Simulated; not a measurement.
# Where Se_Br puts its levels in the gap of SrBr2 (Pnma)

Charge states of Se_Br in SrBr2 (Pnma), set against the band edges. Model: a cell of 72 host atoms with 1 Br taken out and 1 Se put in.

Method: place-levels on PBEsol runs: charge-transition levels and formation energies with image-charge correction and potential alignment at the atomic sites; PAW set soft_1.

### 1. Starting point

The cell holds 72 atoms: 24 Sr, 47 Br and 1 Se. Cell: a = 11.228 Å, b = 14.057 Å, c = 15.403 Å, α = 90.0°, β = 90.0°, γ = 90.0°. It derives from SrBr2 (space group Pnma). Nearest the centre at fractional (0.625, 0.417, 0.440): Se33 at 0.00 Å, Sr4 at 3.04 Å, Sr28 at 3.04 Å, Sr37 at 3.05 Å, Br11 at 3.79 Å, Br35 at 3.79 Å, Br30 at 3.84 Å, Br42 at 3.87 Å.

Coordinates:

```xyz
72
Lattice="11.2284 0.0000 0.0000 0.0000 14.0567 0.0000 0.0000 0.0000 15.4034" Properties=species:S:1:pos:R:3 pbc="T T T"
Sr    9.3400    1.1714    1.0496
Sr    1.8883    3.5142    6.6521
Sr    3.7258    1.1714    2.8012
Sr    7.5025    3.5142    4.9005
Br    4.3842    3.5142    4.7567
Br    6.8442    1.1714    2.9450
Br    1.4026    1.1714    4.7745
Br    1.2300    1.1714    0.9059
Br    7.0168    1.1714    6.7780
Br    9.8258    3.5142    2.9272
Br    9.9984    3.5142    6.7958
Br    4.2116    3.5142    0.9236
Sr    9.3400    1.1714    8.7513
Sr    1.8883    3.5142   14.3538
Sr    3.7258    1.1714   10.5029
Sr    7.5025    3.5142   12.6022
Br    4.3842    3.5142   12.4584
Br    6.8442    1.1714   10.6466
Br    1.4026    1.1714   12.4762
Br    1.2300    1.1714    8.6076
Br    7.0168    1.1714   14.4797
Br    9.8258    3.5142   10.6289
Br    9.9984    3.5142   14.4975
Br    4.2116    3.5142    8.6253
Sr    9.3400    5.8570    1.0496
Sr    1.8883    8.1997    6.6521
Sr    3.7258    5.8570    2.8012
Sr    7.5025    8.1997    4.9005
Br    4.3842    8.1997    4.7567
Br    6.8442    5.8570    2.9450
Br    1.4026    5.8570    4.7745
Br    1.2300    5.8570    0.9059
Se    7.0168    5.8570    6.7780
Br    9.8258    8.1997    2.9272
Br    9.9984    8.1997    6.7958
Br    4.2116    8.1997    0.9236
Sr    9.3400    5.8570    8.7513
Sr    1.8883    8.1997   14.3538
Sr    3.7258    5.8570   10.5029
Sr    7.5025    8.1997   12.6022
Br    4.3842    8.1997   12.4584
Br    6.8442    5.8570   10.6466
Br    1.4026    5.8570   12.4762
Br    1.2300    5.8570    8.6076
Br    7.0168    5.8570   14.4797
Br    9.8258    8.1997   10.6289
Br    9.9984    8.1997   14.4975
Br    4.2116    8.1997    8.6253
Sr    9.3400   10.5425    1.0496
Sr    1.8883   12.8853    6.6521
Sr    3.7258   10.5425    2.8012
Sr    7.5025   12.8853    4.9005
Br    4.3842   12.8853    4.7567
Br    6.8442   10.5425    2.9450
Br    1.4026   10.5425    4.7745
Br    1.2300   10.5425    0.9059
Br    7.0168   10.5425    6.7780
Br    9.8258   12.8853    2.9272
Br    9.9984   12.8853    6.7958
Br    4.2116   12.8853    0.9236
Sr    9.3400   10.5425    8.7513
Sr    1.8883   12.8853   14.3538
Sr    3.7258   10.5425   10.5029
Sr    7.5025   12.8853   12.6022
Br    4.3842   12.8853   12.4584
Br    6.8442   10.5425   10.6466
Br    1.4026   10.5425   12.4762
Br    1.2300   10.5425    8.6076
Br    7.0168   10.5425   14.4797
Br    9.8258   12.8853   10.6289
Br    9.9984   12.8853   14.4975
Br    4.2116   12.8853    8.6253
```

Screening for the image-charge correction: ε∞ = (3.26, 3.26, 3.29), ε0 = (6.43, 6.55, 6.35), from a response run on this crystal (DFPT, PBEsol) at that run's own cell.

The cell's shortest repeat is 11.2 Å.

### 2. Charge states

A transition level is the Fermi level at which two charge states cost the same, so each charge needs its own total energy, at its own relaxed structure.

Each atom starts 0.05 Å or so off its site in a random direction: a symmetric start keeps its symmetry, and would miss off-centre moves and Jahn–Teller distortions. Forces are taken at one point at (¼, ¼, ¼). The cell holds 1 electron more than the neutral one, with a uniform background that keeps it neutral on the whole.

The sampling was tested on the host first: at the k-points planned (1x1x1 shifted 0.25 0.25 0.25) its energy lies 0.000 eV an atom from the dense-mesh value, under the bound of 0.02 eV set for this test; that bounds the host's error, not the defect's.

One of the inputs; charge, spin and start change from state to state.

Contents of qm1.relax/input.yaml:

```yaml
crystal:
  lattice:
    - [11.2283681, 0.0, 0.0]
    - [0.0, 4.68556281, 0.0]
    - [0.0, 0.0, 7.70168959]
  atoms:
    - { symbol: Sr, position: [0.83182333, 0.25, 0.13628497] }
    - { symbol: Sr, position: [0.16817667, 0.75, 0.86371503] }
    - { symbol: Sr, position: [0.33182333, 0.25, 0.36371503] }
    - { symbol: Sr, position: [0.66817667, 0.75, 0.63628497] }
    - { symbol: Br, position: [0.39045606, 0.75, 0.61762279] }
    - { symbol: Br, position: [0.60954394, 0.25, 0.38237721] }
    - { symbol: Br, position: [0.12491414, 0.25, 0.6199282] }
    - { symbol: Br, position: [0.10954394, 0.25, 0.11762279] }
    - { symbol: Br, position: [0.62491414, 0.25, 0.8800718] }
    - { symbol: Br, position: [0.87508586, 0.75, 0.3800718] }
    - { symbol: Br, position: [0.89045606, 0.75, 0.88237721] }
    - { symbol: Br, position: [0.37508586, 0.75, 0.1199282] }
  supercell: [1, 3, 2]
  defects: [{ substitution: { at: 32, symbol: Se } }]
total_charge: -1
basis:
  ecutwfc: 420
  xc_grid: 2
hamiltonian:
  xc: pbesol
  pseudopotentials: { kind: paw, paw: { folder: soft_1 }, xc_functional: pbe }
kpoints:
  mp_grid: { grid: [1, 1, 1], shift: [0.25, 0.25, 0.25] }
scf:
  occupations: { method: fixed }
  max_iter: 60
output:
  forces: true
  charged_corrections: { epsilon: [3.26, 3.26, 3.29], static_epsilon: [6.43, 6.55, 6.35] }
relax:
  f_tol: 0.02
  max_steps: 80
  random_displacement: { amplitude: 0.05, seed: 1126 }
checkpoint:
  write: "../qm1.relax.run"
  compress: false
  write_wavefunctions: true
  write_every: 100000
```

The run is started by

```bash
dft run input.yaml --threads 4 --pin off --max-ram 15073MiB --backend cpu --events-out ev --progress --plain --runs-dir out
```

Defect states can disperse in a cell of this size, so the energy is taken again at a 2×2×2 shifted mesh, on the relaxed structure.

The run of this state that the levels use, under PBEsol:

Contents of qm1.point/input.yaml:

```yaml
crystal:
  checkpoint: "../qm1.relax.run"
  host: checkpoint
total_charge: -1
basis:
  ecutwfc: 420
  xc_grid: 2
hamiltonian:
  xc: pbesol
  pseudopotentials: { kind: paw, paw: { folder: soft_1 }, xc_functional: pbe }
kpoints:
  mp_grid: { grid: [2, 2, 2], shift: [0.5, 0.5, 0.5] }
scf:
  occupations: { method: fermi_dirac, width: 0.01 }
  max_iter: 60
output:
  forces: true
  eigenvalues: true
  charged_corrections:
    epsilon: [3.26, 3.26, 3.29]
    static_epsilon: [6.43, 6.55, 6.35]
    defect_position: [0.624914, 0.416667, 0.440036]
  eigenstates: { localisation: true }
  populations: true
  band_densities: [{ bands: [v1, v1] }, { bands: [c1, c1] }]
  write_density: true
  write_potential: true
  volumetric_format: npy
checkpoint:
  read: "../qm1.relax.run"
  write: "../qm1.point.run"
  compress: false
  write_wavefunctions: false
  write_every: 100000
```

Relaxations under PBEsol at one point at (¼, ¼, ¼); times on 4 threads of Arm Neoverse V1, shared host:

```tsv
charge	moment (μB)	occupations	outcome	steps	largest displacement against the far atoms (Å)	time
−1	0	fixed	converged	4	0.17	3.5 min
0	1	fixed	converged	4	0.19	7.8 min
```

Single points under PBEsol at a 2×2×2 shifted mesh; times on 4 threads of Arm Neoverse V1, shared host:

```tsv
charge	moment (μB)	occupations	outcome	time
−1	0	fermi-dirac	converged	8.4 min
0	1	fermi-dirac	converged	13 min
```

Distances (Å) from Se33 to the nearest atoms after relaxation with PBEsol:

```tsv
charge	moment (μB)	1.	2.	3.	4.	5.	6.
−1	0	Sr 2.88	Sr 2.88	Sr 2.88	Br 3.90	Br 3.92	Br 3.92
0	1	Sr 3.04	Sr 3.06	Sr 3.06	Br 3.60	Br 3.61	Br 3.89
```

### 3. Placing the levels, PBEsol

A charged cell interacts with its images and the background, and its potential has another zero than the host's. place-levels removes the first by a point-charge model, screened by the static dielectric constant since the ions have relaxed around the charge, and the second by comparing potentials at atoms far from the defect.

The host is a run of the defect-free crystal in the same cutoffs, grids and k-points, so that basis and sampling errors cancel in part in the differences. The host is run in a cell of 12 atoms on a matching mesh. Its band edges are searched through the zone by a band path, so the gap is smaller than, or equal to, that on the mesh. Chemical potentials are energies per atom of Br (solid Br2 (Cmce)) and Se (trigonal (grey) selenium), run with the same functional and cutoff.

Contents of levels.point.yaml:

```yaml
host:
  run: host.point.run
states: [qm1.point.run, q0_M1.point.run]
geometry_from:
  qm1.point.run: qm1.relax.run
  q0_M1.point.run: q0_M1.relax.run
  host.point.run: host.relax.run
chemical_potentials:
  Br:
    energy: -2736.484622
    dataset: "<sha256 of the dataset>"
  Se:
    energy: -5424.216155
    dataset: "<sha256 of the dataset>"
epsilon: [3.26, 3.26, 3.29]
static_epsilon: [6.43, 6.55, 6.35]
vertical:
  - { from: qm1.point.run, to: qm1.point_neutral.run }
```

The run is started by

```bash
dft place-levels levels.point.yaml -- --threads 4 --pin off --max-ram 15073MiB
```

Numbers of over 12 decimals in the logs are rounded to 6 here.

The log of the run:

```text
[... repeated set-up lines and file paths are left out, and long positions are rounded to six places ...]
(0/-1) 1.718 eV above the valence edge, 2.705 eV under the conduction edge
formation energy of charge 0: +2.612 eV with the Fermi level at the valence edge
formation energy of charge -1: +4.331 eV with the Fermi level at the valence edge
vertical -1 to 0: no energy, since no alignment is typed
  the change from vertical[0].from (qm1.point.run) to vertical[0].to (qm1.point_neutral.run): by its potential at epsilon [3.26, 3.26, 3.29] it stands at 0.643 0.416 0.437, with an rms radius of about 2.0 Å (1.2 1.2 1.0 Å across the planes of the cell's [...]
  edges by pbesol, gap 4.424 eV; the host is sampled to repeats of 35.98 Å
  the defect's cells are sampled to repeats of 35.98 Å, like sampling
  charge 0: +0.000 eV for its dipole among its images, +0.002 omitted
  charge -1: -217999.7128 eV with its correction of +0.211 eV, at epsilon [6.43, 6.55, 6.35], aligned at sites: +0.0182 eV, mean over 50 atomic sites at or beyond 5.61 Å from the defect at [0.6249, 0.4167, 0.4400], with +0.001114 for the charge's moments and [...]
  of states[1] (q0_M1.point.run): its displacements don't fall off away from the defect: farther atoms stand 0.012 Å off the host's places. [...]
  of states[0] (qm1.point.run): its displacements don't fall off away from the defect: farther atoms stand 0.02 Å off the host's places. [...]
  of vertical[0].from (qm1.point.run): its displacements don't fall off away from the defect: farther atoms stand 0.02 Å off the host's places. [...]
  of vertical[0].to (qm1.point_neutral.run): its displacements don't fall off away from the defect: farther atoms stand 0.02 Å off the host's places. [...]
```

Run time: 0.24 s. Hardware: 4 threads of Arm Neoverse V1, shared host.

Under PBEsol the gap is 4.42 eV, (0/−1) 1.72 eV.

Levels between the charges placed, in eV above the valence top:

```tsv
	gap (eV)	(0/−1)
PBEsol	4.42	1.72
```

Corrections by state:

```tsv
charge	moment (μB)	image terms and alignment (eV)	band filling (eV)	ε used	over the lowest of its charge, as the program ranks them, band filling apart (eV)
0	1.0	0.000	-	-	0.000
−1	0.0	0.211	-	principal values (6.35, 6.43, 6.55)	0.000
```

The charged structures listed were also run neutral, and place-levels reads from each pair, by the potential or the spins, how wide the charge is by which they differ; that can be the carrier of either run.

```tsv
charge	rms radius (Å)	spread where it is widest against the cell (Å)	wide from (Å)	reading
−1	2.0	1.19	1.94	narrow
```

The neutral runs of these pairs need not share the spin of the lowest neutral state, and very wide values only mean spread over the cell.

From the program's caveats on the states, each cut to its opening words:

- charge 0 (1 μB): its displacements don't fall off away from the defect: farther atoms stand 0.012 Å off the host's places
- charge 0 (1 μB): flagged: stability check not made
- charge −1: its displacements don't fall off away from the defect: farther atoms stand 0.02 Å off the host's places

Chemical potentials of the elements' reference phases, run alike. Formation energies (elemental references), with the Fermi level at the valence top and at the conduction bottom (gap 4.42 eV):

```tsv
charge	at valence top (eV)	at conduction bottom (eV)	correction included (eV)
0	2.61	2.61	0.00
−1	4.33	-0.09	0.21
```

```
Fermi level (eV)  lowest formation energy (eV)
            0.00                          2.61
            0.40                          2.61
            0.80                          2.61
            1.21                          2.61
            1.61                          2.61
            2.01                          2.32
            2.41                          1.92
            2.82                          1.51
            3.22                          1.11
            3.62                          0.71
            4.02                          0.31
            4.42                         -0.09
```

### 4. The same at the relaxations' own k-points

The relaxations' own energies give the levels at their sampling, for comparison.

Contents of levels.relax_mesh.yaml:

```yaml
host:
  run: host.relax.run
states: [qm1.relax.run, q0_M1.relax.run]
chemical_potentials:
  Br:
    energy: -2736.484622
    dataset: "<sha256 of the dataset>"
  Se:
    energy: -5424.216155
    dataset: "<sha256 of the dataset>"
```

The run is started by

```bash
dft place-levels levels.relax_mesh.yaml -- --threads 4 --pin off --max-ram 15073MiB
```

The log of the run:

```text
(0/-1) 1.718 eV above the valence edge, 2.705 eV under the conduction edge
formation energy of charge 0: +2.612 eV with the Fermi level at the valence edge
formation energy of charge -1: +4.331 eV with the Fermi level at the valence edge
  edges by pbesol, gap 4.424 eV; the host is sampled to repeats of 17.99 Å
[... the lines on each state left out ...]
```

Run time: 0.09 s. Hardware: 4 threads.

Levels between neighbouring charges, in eV above the valence top:

```tsv
	gap (eV)	(0/−1)
one point at (¼, ¼, ¼)	4.42	1.72
a 2×2×2 shifted mesh	4.42	1.72
```

Going from one point at (¼, ¼, ¼) to a 2×2×2 shifted mesh moves the levels that carry no band-filling term by up to 0.00 eV and formation energies against the elements by up to 0.00 eV.

### 5. Placing the levels, r2SCAN

r2SCAN on the same structure is run to see how far the result rests on the functional, though not on the errors that semilocal functionals share; the sampling changes too, to one point at (¼, ¼, ¼), so differences hold both changes.

Contents of qm1.r2scan/input.yaml:

```yaml
crystal:
  checkpoint: "../qm1.relax.run"
  host: checkpoint
total_charge: -1
basis:
  ecutwfc: 500
  xc_grid: 2
hamiltonian:
  xc: r2scan
  pseudopotentials: { kind: paw, paw: { folder: soft_1 } }
kpoints:
  mp_grid: { grid: [1, 1, 1], shift: [0.25, 0.25, 0.25] }
scf:
  occupations: { method: fermi_dirac, width: 0.01 }
  max_iter: 60
output:
  forces: true
  eigenvalues: true
  charged_corrections:
    epsilon: [3.26, 3.26, 3.29]
    static_epsilon: [6.43, 6.55, 6.35]
    defect_position: [0.624914, 0.416667, 0.440036]
checkpoint:
  write: "../qm1.r2scan.run"
  compress: false
  write_wavefunctions: false
  write_every: 100000
```

Elapsed: 2.5 min, on 4 threads; peak memory 6 GiB; 9.7 min of CPU time.

Contents of levels.r2scan.yaml:

```yaml
host:
  run: host.r2scan.run
states: [qm1.r2scan.run, q0_M1.r2scan.run]
geometry_from:
  qm1.r2scan.run: qm1.relax.run
  q0_M1.r2scan.run: q0_M1.relax.run
  host.r2scan.run: host.relax.run
chemical_potentials:
  Br:
    energy: -2792.869391
    dataset: "<sha256 of the dataset>"
  Se:
    energy: -5478.140172
    dataset: "<sha256 of the dataset>"
```

The run is started by

```bash
dft place-levels levels.r2scan.yaml -- --threads 4 --pin off --max-ram 15073MiB
```

The log of the run:

```text
(0/-1) 2.123 eV above the valence edge, 3.149 eV under the conduction edge
formation energy of charge 0: +2.556 eV with the Fermi level at the valence edge
formation energy of charge -1: +4.679 eV with the Fermi level at the valence edge
  edges by r2scan, gap 5.272 eV; the host is sampled to repeats of 17.99 Å
[... the lines on each state left out ...]
```

The job ended after 0.17 s (4 threads).

Under r2SCAN the gap is 5.27 eV, (0/−1) 2.12 eV.

### 6. A changed set-up

The levels are placed again with one choice changed, to see how much they rest on it.

levels.try0.yaml is levels.point.yaml with these lines changed:

```diff
+defect_position:
+  qm1.point.run: [0.7449, 0.5367, 0.56]
```

The run is started by

```bash
dft place-levels levels.try0.yaml -- --threads 4 --pin off --max-ram 15073MiB
```

The log of the run:

```text
(0/-1) 1.724 eV above the valence edge, 2.700 eV under the conduction edge
formation energy of charge 0: +2.612 eV with the Fermi level at the valence edge
formation energy of charge -1: +4.336 eV with the Fermi level at the valence edge
vertical -1 to 0: no energy, since no alignment is typed
  edges by pbesol, gap 4.424 eV; the host is sampled to repeats of 35.98 Å
[... the lines on each state left out ...]
```

Run time: 0.25 s. Hardware: 4 threads of Arm Neoverse V1, shared host.

The change: the charge placed away from the defect.

Levels in eV above the valence top; the changed ones are not the defect's:

```tsv
	gap (eV)	(0/−1)
changed	4.42	1.72
as set up	4.42	1.72
```

The largest shift is 0.01 eV.

### 7. Cost and result

Levels between neighbouring charges, in eV above each run's own valence top:

```tsv
	gap (eV)	(0/−1)	CPU time a state at this stage (restarts are quicker than cold starts)
PBEsol, 2×2×2 shifted mesh	4.42	1.72	42 min
r2SCAN on PBEsol structures, (¼, ¼, ¼)	5.27	2.12	20 min
```

### 8. Summary of results

```yaml
gap_of_the_host: 4.42 eV (PBEsol)
level_0_minus_1: 1.72 eV above the valence top
lowest_of_the_charges_placed_just_above_the_valence_top_0p02_ev: 0
lowest_of_the_charges_placed_just_below_the_conduction_bottom_0p02_ev: −1
lowest_formation_energy_at_mid_gap_of_the_charges_run_elemental_references: 2.12 eV
```

What this shows: Of the charges placed (−1 and 0), the lowest changes at 1.72 eV (0/−1) above the valence top, in a gap of 4.42 eV. Charges above 0 and below −1 were not placed, so these runs say nothing of levels that involve them. States placed: 0 at 1 μB; −1 at 0 μB. Other spin states or structures, where not listed, weren't placed. Se is taken at its element; compounds, which aren't counted here, bound the chemical potentials and would shift these formation energies. Going from one point at (¼, ¼, ¼) to a 2×2×2 shifted mesh moves the levels that carry no band-filling term by up to 0.00 eV and formation energies against the elements by up to 0.00 eV. What this leaves open: PBEsol makes the gap too small and tends to spread out bound carriers.

[Logs are printed without paths, hosts, clocks, repeated set-up lines and the standing remarks that a program may print on its own settings, such as how far it seeks lower states.]

[Hosts, paths, dates, database ids (printed as entryN), source tags and the programs' standing remarks are cut or masked in the printed files.]

[Where a table of states has a column of steps, it counts the stored structures, which are thinned; the runs took as many ionic steps or more.]

[A defect's name tells the site on which it was built; relaxed atoms can leave that site.]

[For some hosts the program warned that the k-mesh of the response run may be too coarse for force constants and the static dielectric constant; such warnings are not shown here.]
